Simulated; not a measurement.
# Gd2TeO2: which magnetic order is lowest

A self-consistent run ends on one state, which hangs on the start. Several orders of Gd2TeO2 are therefore started and their energies compared.

Program: an electronic-structure code. Level of theory: LDA with U = 6 eV on Gd f; plane-wave spin-polarised DFT, collinear, default PAW files, self-consistent single point. Results are calculated unless marked as measured.

Most raw output is cut from this account.

In doubt: couplings from runs with rigid moments are approximate, which bears on exchange couplings and what follows from them.

## (1) The structure

The structure is tetragonal, space group I4/mmm (No. 139). Conventional cell: a = 3.962 Å, b = 3.962 Å, c = 12.532 Å, α = 90.00°, β = 90.00°, γ = 90.00°. Gd has 4 O at 2.28 Å and 5 Te at 3.45 to 4.25 Å and 9 Gd at 3.59 to 4.03 Å nearest. Te has 10 Gd at 3.45 to 4.25 Å nearest. Nearest to O lie 4 Gd at 2.28 Å. Farther neighbours and most contacts between anions are not listed.

## (2) Run 1 (ferro ++)

The first start has every moment pointing the same way.

File input.yaml:

```yaml
crystal:
  lattice:
    - [-1.981, 1.981, 6.266]
    - [1.981, -1.981, 6.266]
    - [1.981, 1.981, -6.266]
  atoms:
    - { symbol: Gd, position: [0.33933, 0.33933, 0.0], spin: 7.0 }
    - { symbol: Gd, position: [0.66067, 0.66067, 0.0], spin: 7.0 }
    - { symbol: Te, position: [0.0, 0.0, 0.0] }
    - { symbol: O, position: [0.25, 0.75, 0.5] }
    - { symbol: O, position: [0.75, 0.25, 0.5] }
magnetization:
  spin_polarized: true
kpoints:
  mp_grid: { grid: [10, 10, 10] }
hamiltonian:
  xc: lda
  hubbard:
    sites: [{ species: Gd, l: f, u_eff: 6.0 }]
    projectors: ortho-atomic
scf:
  occupations: { method: fermi_dirac, width: 0.05 }
  lower_state_search: "off"
checkpoint:
  write: ground.run
  compress: false
  write_wavefunctions: false
  write_every: 100000
```

Command:

```console
> dft run input.yaml --threads 4 --pin off --max-ram 8192MiB --backend cpu --events-out ev --progress --plain --runs-dir out
```

The job ended after 18 s (4 threads of Arm Neoverse V2, shared host; peak memory 1 GiB).

Site moment by atom:

```csv
atom,site moment (μB)
Gd1,6.84
Gd2,6.84
Te3,-0.04
O4,-0.04
O5,-0.04
```

The run ends ferromagnetic, with moments up to 6.84 μB.

## (3) Start 2: antiferro +−

Opposed moments come next; the k mesh has the same density, so that energies compare.

Changes to input.yaml since step 2:

```diff
@@ -7,3 +7,3 @@
     - { symbol: Gd, position: [0.33933, 0.33933, 0.0], spin: 7.0 }
-    - { symbol: Gd, position: [0.66067, 0.66067, 0.0], spin: 7.0 }
+    - { symbol: Gd, position: [0.66067, 0.66067, 0.0], spin: -7.0 }
     - { symbol: Te, position: [0.0, 0.0, 0.0] }
```

It took 30 s on 4 threads; peak memory 1 GiB.

Site moment by atom:

```csv
atom,site moment (μB)
Gd1,6.85
Gd2,-6.85
Te3,0.00
O4,0.00
O5,0.00
```

The run ends antiferromagnetic, with moments up to 6.85 μB, 0.998 meV an atom below the first run in free energy.

## (4) Start 3: antiferro q=(1/2,1/2,1/2) +−−+

Wavevectors q are in fractions of the reciprocal vectors of the first cell as typed.

The cell is doubled to 10 atoms to hold this order.

input.yaml, the sections that differ from step 3:

```yaml
crystal:
  lattice:
    - [-3.962, 3.962, 12.532]
    - [0.0, 0.0, 12.532]
    - [0.0, 3.962, 0.0]
  atoms:
    - { symbol: Gd, position: [0.0, 0.33933, 0.0], spin: 7.0 }
    - { symbol: Gd, position: [0.5, 0.33933, 0.0], spin: -7.0 }
    - { symbol: Gd, position: [0.0, 0.66067, 0.0], spin: -7.0 }
    - { symbol: Gd, position: [0.5, 0.66067, 0.0], spin: 7.0 }
    - { symbol: Te, position: [0.0, 0.0, 0.0] }
    - { symbol: Te, position: [0.5, 0.0, 0.0] }
    - { symbol: O, position: [0.5, 0.75, 0.5] }
    - { symbol: O, position: [0.0, 0.75, 0.5] }
    - { symbol: O, position: [0.0, 0.25, 0.5] }
    - { symbol: O, position: [0.5, 0.25, 0.5] }
kpoints:
  mp_grid: { grid: [5, 10, 10] }
# magnetization, hamiltonian, scf, checkpoint: as in step 3
```

Run time: 34 s. Hardware: 4 threads; peak memory 2.1 GiB; 2.2 min of CPU time.

Site moment by atom:

```csv
atom,site moment (μB)
Gd1,6.84
Gd2,-6.84
Gd3,-6.84
Gd4,6.84
Te5,0.00
Te6,0.00
O7,-0.03
O8,0.03
O9,-0.03
O10,0.03
```

The run ends antiferromagnetic, with moments up to 6.84 μB, 0.0654 meV an atom below the first run in free energy.

## (5) Run 4 (antiferro q=(0,0,1/2) +−−+)

The density is converged from the given moments; the state reached depends on that start.

This order needs a doubled cell of 10 atoms.

This run holds the same structure in another cell (a 13.728 → 6.864 Å, b 12.532 → 6.864 Å, c 3.962 → 13.728 Å, α 90.0 → 146.4°, β 73.2 → 146.4°, γ 24.1 → 48.2°).

input.yaml, the sections that differ from step 4:

```yaml
crystal:
  lattice:
    - [-1.981, 1.981, 6.266]
    - [1.981, -1.981, 6.266]
    - [3.962, 3.962, -12.532]
  atoms:
    - { symbol: Gd, position: [0.33933, 0.33933, 0.0], spin: 7.0 }
    - { symbol: Gd, position: [0.33933, 0.33933, 0.5], spin: -7.0 }
    - { symbol: Gd, position: [0.66067, 0.66067, 0.0], spin: -7.0 }
    - { symbol: Gd, position: [0.66067, 0.66067, 0.5], spin: 7.0 }
    - { symbol: Te, position: [0.0, 0.0, 0.0] }
    - { symbol: Te, position: [0.0, 0.0, 0.5] }
    - { symbol: O, position: [0.25, 0.75, 0.25] }
    - { symbol: O, position: [0.25, 0.75, 0.75] }
    - { symbol: O, position: [0.75, 0.25, 0.25] }
    - { symbol: O, position: [0.75, 0.25, 0.75] }
kpoints:
  mp_grid: { grid: [10, 10, 5] }
# magnetization, hamiltonian, scf, checkpoint: as in step 4
```

The job ended after 33 s (4 threads; peak memory 2.7 GiB; 2.2 min of CPU time).

The run ends antiferromagnetic, with moments up to 6.85 μB, 1.18 meV an atom below the first run in free energy.

## (6) Run 5 (antiferro q=(1/2,1/2,1/2) +−+−)

A self-consistent run from these starting moments shows which magnetic state they lead to.

This order needs a doubled cell of 10 atoms.

input.yaml, the sections that differ from step 5:

```yaml
crystal:
  lattice:
    - [-3.962, 3.962, 12.532]
    - [0.0, 0.0, 12.532]
    - [0.0, 3.962, 0.0]
  atoms:
    - { symbol: Gd, position: [0.0, 0.33933, 0.0], spin: 7.0 }
    - { symbol: Gd, position: [0.5, 0.33933, 0.0], spin: -7.0 }
    - { symbol: Gd, position: [0.0, 0.66067, 0.0], spin: 7.0 }
    - { symbol: Gd, position: [0.5, 0.66067, 0.0], spin: -7.0 }
    - { symbol: Te, position: [0.0, 0.0, 0.0] }
    - { symbol: Te, position: [0.5, 0.0, 0.0] }
    - { symbol: O, position: [0.5, 0.75, 0.5] }
    - { symbol: O, position: [0.0, 0.75, 0.5] }
    - { symbol: O, position: [0.0, 0.25, 0.5] }
    - { symbol: O, position: [0.5, 0.25, 0.5] }
kpoints:
  mp_grid: { grid: [5, 10, 10] }
# magnetization, hamiltonian, scf, checkpoint: as in step 5
```

Elapsed: 25 s, on 4 threads; peak memory 2.1 GiB.

The run ends antiferromagnetic, with moments up to 6.84 μB, 0.900 meV an atom below the first run in free energy.

## (7) Energies of the orders

Lowest of the starts tried; no proof of the ground state. Ranking, by row:

```csv
typed order,final state,order kept,energy over the lowest (meV an atom),energy (meV a magnetic atom),largest moment (μB),net moment (μB a cell),atoms
"antiferro q=(0,0,1/2) +--+",antiferromagnetic,yes,0,0,6.846,0,10
antiferro +-,antiferromagnetic,yes,0.18,0.45,6.845,0,5
"antiferro q=(1/2,1/2,1/2) +-+-",antiferromagnetic,yes,0.278,0.694,6.844,0,10
"antiferro q=(1/2,1/2,1/2) +--+",antiferromagnetic,yes,1.112,2.781,6.845,0,10
ferro ++,ferromagnetic,yes,1.178,2.944,6.843,14,5
```

## (8) Do the couplings give these energies?

Couplings from a run on the lowest state (rigid moments), the nearest shells, then any above a tenth of the largest J:

```csv
pair,distance (Å),mean J (meV),range within the shell (meV)
Gd–Gd,3.59,-0.313,0
Gd–Gd,3.96,-0.162,0
Gd–Gd,4.03,0.0769,0
Gd–Gd,5.60,-0.00313,0
Gd–Gd,5.65,0.0412,0
Gd–Gd,6.65,-3.9e-4,0
Gd–Gd,6.86,0.00435,0
Gd–Gd,6.90,-0.0959,0
```

With E = −Σ J e·e over ordered pairs, summed pair by pair out to 10.35 Å, the orders cost (meV a magnetic atom):

```csv
typed order,self-consistent,from the couplings
"antiferro q=(0,0,1/2) +--+",0.0,0.0
antiferro +-,0.5,0.4
"antiferro q=(1/2,1/2,1/2) +-+-",0.7,0.7
"antiferro q=(1/2,1/2,1/2) +--+",2.8,2.9
ferro ++,2.9,3.2
```

## (9) Results

```yaml
lowest_state_found: antiferromagnetic (typed antiferro q=(0,0,1/2) +−−+)
largest_site_moment_in_that_state: 6.85 μB
net_moment_a_cell_in_that_state: 0 μB
next_state: antiferromagnetic, 0.450 meV a magnetic atom higher
```

What this shows: Of the runs that finished, the antiferromagnetic state from the start «antiferro q=(0,0,1/2) +−−+» lies lowest, with moments up to 6.85 μB, 0.45 meV a magnetic atom below the next, another antiferromagnetic state. The two lowest states lie so close that the mesh, the functional or spin–orbit coupling could swap them. The moments on Gd change by no more than 1 % between the orders, so they keep their size. The couplings rank the orders as the self-consistent runs do; the largest miss is 0.287 meV, on an order at 2.94 meV.

Caveats: Only 5 distinct end states were reached, which is no proof of the ground state: further patterns and wavevectors are not in the ranking. The cell is a database entry; whether it is the phase that this substance takes at low temperature was not checked, so the results belong to this structure alone. The program's own search for lower states was off in the run that this rests on. The 4f shell is half filled, so it carries no orbital moment to first order.

[Logs and program files are shortened in this print: banners, set-up blocks, solver, clock and traceback lines can be left out without a mark of their own.]

[Logs are printed without paths, hosts, clocks, repeated set-up lines and the standing remarks that a program may print on its own settings, such as how far it seeks lower states.]

[Hosts, paths, dates, database ids (printed as entryN), source tags and the programs' standing remarks are cut or masked in the printed files.]

[Where a cell is said to come from a database of computed structures, the database is the Materials Project.]
